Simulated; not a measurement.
## Cost against accuracy in the optics of ZnGeP2

How far do the settings move the optical read-outs of ZnGeP2? The cell comes from an older database entry, whose edges can differ from later determinations, mostly by under a per cent.

Main program and level: unnamed code; DFT, PBE, plane-wave PAW, default files, scalar-relativistic, independent-particle optical response without local fields.

The database entry behind the starting cell differs from later determinations by our own check (c about 0.5 % long), so it need not match the best structure at ambient conditions.

## 1. Set-up

It takes space group I-42d (No. 122, tetragonal). The conventional cell has a = 5.460 Å, b = 5.460 Å, c = 10.760 Å, α = 90.00°, β = 90.00°, γ = 90.00°. Nearest to Ge lie 4 P at 2.31 Å. Nearest to Zn lie 4 P at 2.40 Å. P has 2 Ge at 2.31 Å and 2 Zn at 2.40 Å nearest. Farther neighbours are not listed.

Coordinates:

```cif
data_structure
_symmetry_space_group_name_H-M 'I-42d'
_symmetry_Int_Tables_number 122
_cell_length_a 5.4600
_cell_length_b 5.4600
_cell_length_c 10.7600
_cell_angle_alpha 90.000
_cell_angle_beta 90.000
_cell_angle_gamma 90.000
_cell_volume 320.77
loop_
_atom_site_label
_atom_site_type_symbol
_atom_site_symmetry_multiplicity
_atom_site_Wyckoff_symbol
_atom_site_fract_x
_atom_site_fract_y
_atom_site_fract_z
_atom_site_occupancy
Ge1 Ge 4 b 0.50000 0.00000 0.25000 1
Zn1 Zn 4 a 0.00000 0.50000 0.25000 1
P1 P 8 d 0.25000 0.76400 0.37500 1
```

## 2. Spectrum

The spectrum is a sum over vertical transitions between filled and empty bands at the fixed density, so many empty bands are needed.

The input, input.yaml:

```yaml
crystal:
  lattice:
    - [-2.73, 2.73, 5.38]
    - [2.73, -2.73, 5.38]
    - [2.73, 2.73, -5.38]
  atoms:
    - { symbol: Ge, position: [0.25, 0.75, 0.5] }
    - { symbol: Ge, position: [0.5, 0.5, 0.0] }
    - { symbol: Zn, position: [0.75, 0.25, 0.5] }
    - { symbol: Zn, position: [0.0, 0.0, 0.0] }
    - { symbol: P, position: [0.139, 0.625, 0.014] }
    - { symbol: P, position: [0.875, 0.861, 0.486] }
    - { symbol: P, position: [0.611, 0.125, 0.986] }
    - { symbol: P, position: [0.375, 0.389, 0.514] }
kpoints:
  mp_grid: { grid: [6, 6, 6] }
scf:
  occupations: { method: fixed }
hamiltonian:
  xc: pbe
  pseudopotentials: { kind: paw }
output:
  optics:
    e_range: [0, 14]
    de: 0.05
    sigma: 0.1
    nscf_kmesh: { grid: [6, 6, 6] }
    bands: { spectra_wanted_up_to: 14 }
```

The run is started by

```
dft run input.yaml --threads 4 --pin off --max-ram 8192MiB --backend cpu --events-out ev --progress --plain --runs-dir out
```

Numbers of over 12 decimals in the logs are rounded to 6 here.

What it wrote:

```text
[...]
Crystal: 8 atoms, lattice volume = 160.386 Å³
Basis set: ecut = 420 eV, 3081 PW (Γ)
Bands: 44, of which v1, the nominal top of the filled ones, is band 36 counted from 1 (35 counted from 0)
[...]
Space group: I-42d (ITA 122), of the structure as read, at distance tolerance 5.4e-5 Å
k-points: 30 of 216 (time reversal used)
[...]
preconditioner: auto → Resta (q_TF=auto, 2.387 Å⁻¹)  ε∞=3.9  [insulator: Δε(μ)=1.384 eV  Ē_g=14.514 eV  n_scr=36 (ndim 8)  ℏωp=24.9 eV  f_vac=0.006  ε∞_Penn≈3.9]
[...]
SCF 1 converged in 10 iterations: F = -18252.489875 eV  dr2 = 4.39e-12
[...]
SCF converged after 10 iterations
Free energy (F): -18252.489875 eV
[...]
Fermi energy:    7.242973 eV
[...]
(head of the table of spectra)
# eps_inf(xx yy zz) = 12.109688 12.109688 12.484759
# eps_inf_bands = all
# eps_inf_summed_bands(xx yy zz) = 12.044075 12.044075 12.418878
# eps_inf_completed(xx yy zz) = 12.109688 12.109688 12.484759
# k_sum = mesh_cells
# eps2_relative_error = 0.0008
# eps_inf_relative_error = 0.0037
# f_sum_n_eff(xx yy zz) = 32.753226 32.753226 32.736099 of n_electrons = 72.000000
# f_sum_n_eff_momentum_only(xx yy zz) = 33.665331 33.665331 33.624507
# n_bands = 85
# n_bands_set_by = photon_energy
# valid_up_to_ev = 19.720041
# evaluated_top_ev = 47.150000
# all_electron_strengths = true
# band_completion = completed
# lanczos_steps = 9
# wanted_up_to_ev = 14.000000
# change_inside_cells = 0.0001 (estimated)
```

It took 2.2 min on 4 threads of Intel Xeon at 2.50GHz (Skylake/Cascade Lake), shared host; peak memory 1.9 GiB; 7.8 min of CPU time.

This step gave:

```
electronic dielectric constant ε∞, mean over x, y and z (by symmetry where fewer were run)                                                          : 12.23
absorption onset, first axis (α over 10⁴ cm⁻¹, or the direct gap if that lies higher)                                                               : 1.618 eV
main peak of Im epsilon, first axis                                                                                                                 : 4.432 eV
photocurrent from vertical transitions in a film 500 nm thick on a perfect mirror (two passes), AM1.5G, no front reflection, all carriers collected : 25.37 mA/cm²
least direct gap on the mesh                                                                                                                        : 1.485 eV
bands summed                                                                                                                                        : 85
spectra valid up to                                                                                                                                 : 19.72 eV
program's estimate of the k-sum error in Im epsilon                                                                                                 : 0.08 %
electrons in the f-sum                                                                                                                              : 32.75
```

The Im ε has structure finer than the step of the table below, so its rows give means over 0.25 eV, whole bins alone (the curve runs from 0 to 14 eV). Peaks (eV: height): E ∥ x or y 2.450: 14.1, 4.450: 19.7; E ∥ z 2.350: 14.9, 3.850: 24.1.

Im ε against photon energy; means over each step:

| photon energy (eV) | E ∥ x or y | E ∥ z |
| --- | --- | --- |
| 1.00 | 0 | 0 |
| 1.25 | 5.7e-4 | 0.00344 |
| 1.50 | 0.174 | 0.313 |
| 1.75 | 0.894 | 1.12 |
| 2.00 | 2.21 | 3.23 |
| 2.25 | 9.55 | 12.1 |
| 2.50 | 13.6 | 12.6 |
| 2.75 | 12.0 | 11.4 |
| 3.00 | 11.6 | 11.6 |
| 3.25 | 12.4 | 13.7 |
| 3.50 | 13.2 | 16.5 |
| 3.75 | 15.9 | 22.0 |
| 4.00 | 18.1 | 22.4 |
| 4.25 | 18.7 | 18.1 |
| 4.50 | 19.2 | 15.7 |
| 4.75 | 16.5 | 12.7 |
| 5.00 | 14.8 | 10.8 |
| 5.25 | 15.3 | 11.3 |
| 5.50 | 13.6 | 12.0 |
| 5.75 | 10.4 | 11.9 |
| 6.00 | 8.99 | 10.2 |
| 6.25 | 8.01 | 8.29 |
| 6.50 | 7.03 | 7.52 |
| 6.75 | 6.23 | 6.60 |
| 7.00 | 5.31 | 5.29 |
| 7.25 | 4.52 | 4.68 |
| 7.50 | 3.70 | 3.98 |
| 7.75 | 3.19 | 3.26 |
| 8.00 | 3.05 | 2.82 |
| 8.25 | 2.94 | 2.57 |
| 8.50 | 2.79 | 2.61 |
| 8.75 | 2.49 | 2.36 |
| 9.00 | 2.26 | 2.14 |
| 9.25 | 2.07 | 1.87 |
| 9.50 | 1.94 | 1.80 |
| 9.75 | 1.82 | 1.81 |
| 10.00 | 1.63 | 1.68 |
| 10.25 | 1.48 | 1.49 |
| 10.50 | 1.36 | 1.45 |
| 10.75 | 1.18 | 1.29 |
| 11.00 | 1.06 | 1.16 |
| 11.25 | 0.977 | 1.05 |
| 11.50 | 0.906 | 0.965 |
| 11.75 | 0.867 | 0.924 |
| 12.00 | 0.788 | 0.870 |
| 12.25 | 0.760 | 0.824 |
| 12.50 | 0.725 | 0.772 |
| 12.75 | 0.639 | 0.673 |
| 13.00 | 0.552 | 0.572 |
| 13.25 | 0.515 | 0.516 |
| 13.50 | 0.477 | 0.467 |
| 13.75 | 0.443 | 0.438 |

## 3. Scissors of 0.4 eV

The gap is opened by hand; the transitions move up and the static response falls.

input.yaml: that of step 2 with these lines changed.

```diff
@@ -26,2 +26,3 @@
     sigma: 0.1
+    scissors: 0.4
     nscf_kmesh: { grid: [6, 6, 6] }
```

What it wrote:

```text
[...]
Crystal: 8 atoms, lattice volume = 160.386 Å³
Basis set: ecut = 420 eV, 3081 PW (Γ)
Bands: 44, of which v1, the nominal top of the filled ones, is band 36 counted from 1 (35 counted from 0)
[...]
k-points: 30 of 216 (time reversal used)
[...]
SCF 1 converged in 10 iterations: F = -18252.489875 eV  dr2 = 4.39e-12
[...]
SCF converged after 10 iterations
Free energy (F): -18252.489875 eV
[...]
Fermi energy:    7.242973 eV
[...]
(head of the table of spectra)
# eps_inf(xx yy zz) = 11.061559 11.061559 11.376146
# eps_inf_bands = all
# eps_inf_summed_bands(xx yy zz) = 10.996447 10.996447 11.310770
# eps_inf_completed(xx yy zz) = 11.061559 11.061559 11.376146
# k_sum = mesh_cells
# eps2_relative_error = 0.0008
# eps_inf_relative_error = 0.0037
# f_sum_n_eff(xx yy zz) = 32.753226 32.753226 32.736099 of n_electrons = 72.000000
# f_sum_n_eff_momentum_only(xx yy zz) = 33.665331 33.665331 33.624507
# n_bands = 85
# n_bands_set_by = photon_energy
# valid_up_to_ev = 20.120041
# evaluated_top_ev = 47.550000
# all_electron_strengths = true
# band_completion = completed
# lanczos_steps = 8
# wanted_up_to_ev = 14.000000
# change_inside_cells = 0.0001 (estimated)
```

It took 2.2 min on 4 threads; peak memory 1.9 GiB; 8.1 min of CPU time.

Numbers from this step:

- electronic dielectric constant ε∞, mean over x, y and z (by symmetry where fewer were run): 11.17
- absorption onset, first axis (α over 10⁴ cm⁻¹, or the direct gap if that lies higher): 1.990 eV
- main peak of Im epsilon, first axis: 4.832 eV
- photocurrent from vertical transitions in a film 500 nm thick on a perfect mirror (two passes), AM1.5G, no front reflection, all carriers collected: 15.05 mA/cm²
- least direct gap on the mesh: 1.885 eV
- spectra valid up to: 20.12 eV

The runs together, line E ∥ x or y. The Im ε, E ∥ x or y by photon energy; read off at these points:

| photon energy (eV) | base run | scissors of 0.4 eV |
| --- | --- | --- |
| 1.00 | 0 | 0 |
| 1.50 | 0.110 | 0 |
| 2.00 | 1.87 | 0.425 |
| 2.50 | 14.0 | 3.43 |
| 3.00 | 11.5 | 13.0 |
| 3.50 | 12.7 | 11.6 |
| 4.00 | 18.3 | 14.0 |
| 4.50 | 19.5 | 17.8 |
| 4.85 | 15.2 | 19.7 |
| 5.00 | 14.7 | 18.4 |
| 5.50 | 13.7 | 15.1 |
| 6.00 | 8.95 | 11.9 |
| 6.50 | 7.00 | 8.53 |
| 7.00 | 5.28 | 6.76 |
| 7.50 | 3.68 | 4.96 |
| 8.00 | 3.04 | 3.42 |
| 8.50 | 2.80 | 2.98 |
| 9.00 | 2.26 | 2.66 |
| 9.50 | 1.95 | 2.20 |
| 10.00 | 1.62 | 1.93 |
| 10.50 | 1.37 | 1.58 |
| 11.00 | 1.06 | 1.29 |
| 11.50 | 0.900 | 1.02 |
| 12.00 | 0.780 | 0.882 |
| 12.50 | 0.726 | 0.765 |
| 13.00 | 0.551 | 0.707 |
| 13.50 | 0.476 | 0.533 |
| 14.00 | 0.421 | 0.464 |

ε∞ goes from 12.2 to 11.2, the least direct gap goes from 1.49 to 1.89 eV, the onset goes from 1.62 to 1.99 eV and the main peak goes from 4.43 to 4.83 eV, at about the same cost.

## 4. Scissors of 0.8 eV

input.yaml: that of step 3 with these lines changed.

```diff
@@ -26,3 +26,3 @@
     sigma: 0.1
-    scissors: 0.4
+    scissors: 0.8
     nscf_kmesh: { grid: [6, 6, 6] }
```

What it wrote:

```text
[...]
Crystal: 8 atoms, lattice volume = 160.386 Å³
Basis set: ecut = 420 eV, 3081 PW (Γ)
Bands: 44, of which v1, the nominal top of the filled ones, is band 36 counted from 1 (35 counted from 0)
[...]
k-points: 30 of 216 (time reversal used)
[...]
SCF 1 converged in 10 iterations: F = -18252.489875 eV  dr2 = 4.39e-12
[...]
SCF converged after 10 iterations
Free energy (F): -18252.489875 eV
[...]
Fermi energy:    7.242973 eV
[...]
(head of the table of spectra)
# eps_inf(xx yy zz) = 10.212773 10.212773 10.482857
# eps_inf_bands = all
# eps_inf_summed_bands(xx yy zz) = 10.148149 10.148149 10.417973
# eps_inf_completed(xx yy zz) = 10.212773 10.212773 10.482857
# k_sum = mesh_cells
# eps2_relative_error = 0.0008
# eps_inf_relative_error = 0.0037
# f_sum_n_eff(xx yy zz) = 32.753226 32.753226 32.736099 of n_electrons = 72.000000
# f_sum_n_eff_momentum_only(xx yy zz) = 33.665331 33.665331 33.624507
# n_bands = 85
# n_bands_set_by = photon_energy
# valid_up_to_ev = 20.520041
# evaluated_top_ev = 47.950000
# all_electron_strengths = true
# band_completion = completed
# lanczos_steps = 8
# wanted_up_to_ev = 14.000000
# change_inside_cells = 0.0001 (estimated)
```

The job ended after 2.1 min (4 threads; peak memory 1.9 GiB).

Read-outs, printed or worked out from the files:

```
electronic dielectric constant ε∞, mean over x, y and z (by symmetry where fewer were run)                                                          : 10.30
absorption onset, first axis (α over 10⁴ cm⁻¹, or the direct gap if that lies higher)                                                               : 2.370 eV
main peak of Im epsilon, first axis                                                                                                                 : 5.232 eV
photocurrent from vertical transitions in a film 500 nm thick on a perfect mirror (two passes), AM1.5G, no front reflection, all carriers collected : 8.013 mA/cm²
least direct gap on the mesh                                                                                                                        : 2.285 eV
spectra valid up to                                                                                                                                 : 20.52 eV
```

The runs together, line E ∥ x or y. Im ε, E ∥ x or y against photon energy; read off at these points:

| photon energy (eV) | base run | scissors of 0.8 eV |
| --- | --- | --- |
| 1.00 | 0 | 0 |
| 1.50 | 0.110 | 0 |
| 2.00 | 1.87 | 0 |
| 2.50 | 14.0 | 0.749 |
| 3.00 | 11.5 | 7.63 |
| 3.50 | 12.7 | 12.0 |
| 4.00 | 18.3 | 11.9 |
| 4.50 | 19.5 | 15.2 |
| 5.00 | 14.7 | 18.3 |
| 5.25 | 15.4 | 19.7 |
| 5.50 | 13.7 | 17.1 |
| 6.00 | 8.95 | 15.2 |
| 6.50 | 7.00 | 10.6 |
| 7.00 | 5.28 | 8.20 |
| 7.50 | 3.68 | 6.41 |
| 8.00 | 3.04 | 4.70 |
| 8.50 | 2.80 | 3.21 |
| 9.00 | 2.26 | 2.94 |
| 9.50 | 1.95 | 2.54 |
| 10.00 | 1.62 | 2.13 |
| 10.50 | 1.37 | 1.87 |
| 11.00 | 1.06 | 1.51 |
| 11.50 | 0.900 | 1.20 |
| 12.00 | 0.780 | 0.987 |
| 12.50 | 0.726 | 0.880 |
| 13.00 | 0.551 | 0.763 |
| 13.50 | 0.476 | 0.666 |
| 14.00 | 0.421 | 0.520 |

ε∞ goes from 12.2 to 10.3, the least direct gap goes from 1.49 to 2.29 eV, the onset goes from 1.62 to 2.37 eV and the main peak goes from 4.43 to 5.23 eV, at about the same cost.

## 5. Scissors of 1.2 eV

A scissors shift moves all empty bands up rigidly, as a cheap stand-in for the quasiparticle correction.

input.yaml: that of step 4 with these lines changed.

```diff
@@ -26,3 +26,3 @@
     sigma: 0.1
-    scissors: 0.8
+    scissors: 1.2
     nscf_kmesh: { grid: [6, 6, 6] }
```

What it wrote:

```text
[...]
Crystal: 8 atoms, lattice volume = 160.386 Å³
Basis set: ecut = 420 eV, 3081 PW (Γ)
Bands: 44, of which v1, the nominal top of the filled ones, is band 36 counted from 1 (35 counted from 0)
[...]
k-points: 30 of 216 (time reversal used)
[...]
SCF 1 converged in 10 iterations: F = -18252.489875 eV  dr2 = 4.39e-12
[...]
SCF converged after 10 iterations
Free energy (F): -18252.489875 eV
[...]
Fermi energy:    7.242973 eV
[...]
(head of the table of spectra)
# eps_inf(xx yy zz) = 9.507961 9.507961 9.743961
# eps_inf_bands = all
# eps_inf_summed_bands(xx yy zz) = 9.443828 9.443828 9.679575
# eps_inf_completed(xx yy zz) = 9.507961 9.507961 9.743961
# k_sum = mesh_cells
# eps2_relative_error = 0.0008
# eps_inf_relative_error = 0.0038
# f_sum_n_eff(xx yy zz) = 32.753226 32.753226 32.736099 of n_electrons = 72.000000
# f_sum_n_eff_momentum_only(xx yy zz) = 33.665331 33.665331 33.624507
# n_bands = 85
# n_bands_set_by = photon_energy
# valid_up_to_ev = 20.920041
# evaluated_top_ev = 48.350000
# all_electron_strengths = true
# band_completion = completed
# lanczos_steps = 7
# wanted_up_to_ev = 14.000000
# change_inside_cells = 0.0000 (estimated)
```

Run time: 2.2 min. Hardware: 4 threads; peak memory 1.9 GiB.

Numbers from this step:

| Item | Value |
| --- | --- |
| electronic dielectric constant ε∞, mean over x, y and z (by symmetry where fewer were run) | 9.587 |
| absorption onset, first axis (α over 10⁴ cm⁻¹, or the direct gap if that lies higher) | 2.757 eV |
| main peak of Im epsilon, first axis | 5.632 eV |
| photocurrent from vertical transitions in a film 500 nm thick on a perfect mirror (two passes), AM1.5G, no front reflection, all carriers collected | 3.543 mA/cm² |
| least direct gap on the mesh | 2.685 eV |
| spectra valid up to | 20.92 eV |

The runs together, line E ∥ x or y. Im ε, E ∥ x or y against photon energy; read off at these points:

| photon energy (eV) | base run | scissors of 1.2 eV |
| --- | --- | --- |
| 1.00 | 0 | 0 |
| 1.50 | 0.110 | 0 |
| 2.00 | 1.87 | 0 |
| 2.50 | 14.0 | 1.1e-4 |
| 3.00 | 11.5 | 1.04 |
| 3.50 | 12.7 | 12.0 |
| 4.00 | 18.3 | 11.8 |
| 4.50 | 19.5 | 12.9 |
| 5.00 | 14.7 | 16.5 |
| 5.50 | 13.7 | 19.1 |
| 5.65 | 11.1 | 19.7 |
| 6.00 | 8.95 | 16.0 |
| 6.50 | 7.00 | 15.5 |
| 7.00 | 5.28 | 9.99 |
| 7.50 | 3.68 | 7.87 |
| 8.00 | 3.04 | 6.06 |
| 8.50 | 2.80 | 4.35 |
| 9.00 | 2.26 | 3.14 |
| 9.50 | 1.95 | 2.94 |
| 10.00 | 1.62 | 2.43 |
| 10.50 | 1.37 | 2.02 |
| 11.00 | 1.06 | 1.77 |
| 11.50 | 0.900 | 1.44 |
| 12.00 | 0.780 | 1.14 |
| 12.50 | 0.726 | 0.965 |
| 13.00 | 0.551 | 0.862 |
| 13.50 | 0.476 | 0.760 |
| 14.00 | 0.421 | 0.613 |

ε∞ goes from 12.2 to 9.59, the least direct gap goes from 1.49 to 2.69 eV, the onset goes from 1.62 to 2.76 eV and the main peak goes from 4.43 to 5.63 eV, at about the same cost.

## 6. Scissors of 1.6 eV

input.yaml: that of step 5 with these lines changed.

```diff
@@ -26,3 +26,3 @@
     sigma: 0.1
-    scissors: 1.2
+    scissors: 1.6
     nscf_kmesh: { grid: [6, 6, 6] }
```

What it wrote:

```text
[...]
Crystal: 8 atoms, lattice volume = 160.386 Å³
Basis set: ecut = 420 eV, 3081 PW (Γ)
Bands: 44, of which v1, the nominal top of the filled ones, is band 36 counted from 1 (35 counted from 0)
[...]
k-points: 30 of 216 (time reversal used)
[...]
SCF 1 converged in 10 iterations: F = -18252.489875 eV  dr2 = 4.39e-12
[...]
SCF converged after 10 iterations
Free energy (F): -18252.489875 eV
[...]
Fermi energy:    7.242973 eV
[...]
(head of the table of spectra)
# eps_inf(xx yy zz) = 8.911410 8.911410 9.120507
# eps_inf_bands = all
# eps_inf_summed_bands(xx yy zz) = 8.846268 8.846268 9.055207
# eps_inf_completed(xx yy zz) = 8.911410 8.911410 9.120507
# k_sum = mesh_cells
# eps2_relative_error = 0.0008
# eps_inf_relative_error = 0.0039
# f_sum_n_eff(xx yy zz) = 32.604768 32.604768 32.595469 of n_electrons = 72.000000
# f_sum_n_eff_momentum_only(xx yy zz) = 33.542296 33.542296 33.498552
# n_bands = 83
# n_bands_set_by = photon_energy
# valid_up_to_ev = 20.509392
# evaluated_top_ev = 47.850000
# all_electron_strengths = true
# band_completion = completed
# lanczos_steps = 7
# wanted_up_to_ev = 14.000000
# change_inside_cells = 0.0001 (estimated)
```

Elapsed: 2.1 min, on 4 threads; peak memory 1.9 GiB; 7.6 min of CPU time.

Read-outs, printed or worked out from the files:

* electronic dielectric constant ε∞, mean over x, y and z (by symmetry where fewer were run): 8.981
* absorption onset, first axis (α over 10⁴ cm⁻¹, or the direct gap if that lies higher): 3.146 eV
* main peak of Im epsilon, first axis: 6.032 eV
* photocurrent from vertical transitions in a film 500 nm thick on a perfect mirror (two passes), AM1.5G, no front reflection, all carriers collected: 1.236 mA/cm²
* least direct gap on the mesh: 3.085 eV
* bands summed: 83
* spectra valid up to: 20.51 eV
* electrons in the f-sum: 32.60

(Part 1 of 2 ends here.)

[Logs are printed without paths, hosts, clocks, repeated set-up lines and the standing remarks that a program may print on its own settings, such as how far it seeks lower states.]

[Hosts, paths, dates, database ids (printed as entryN), source tags and the programs' standing remarks are cut or masked in the printed files.]
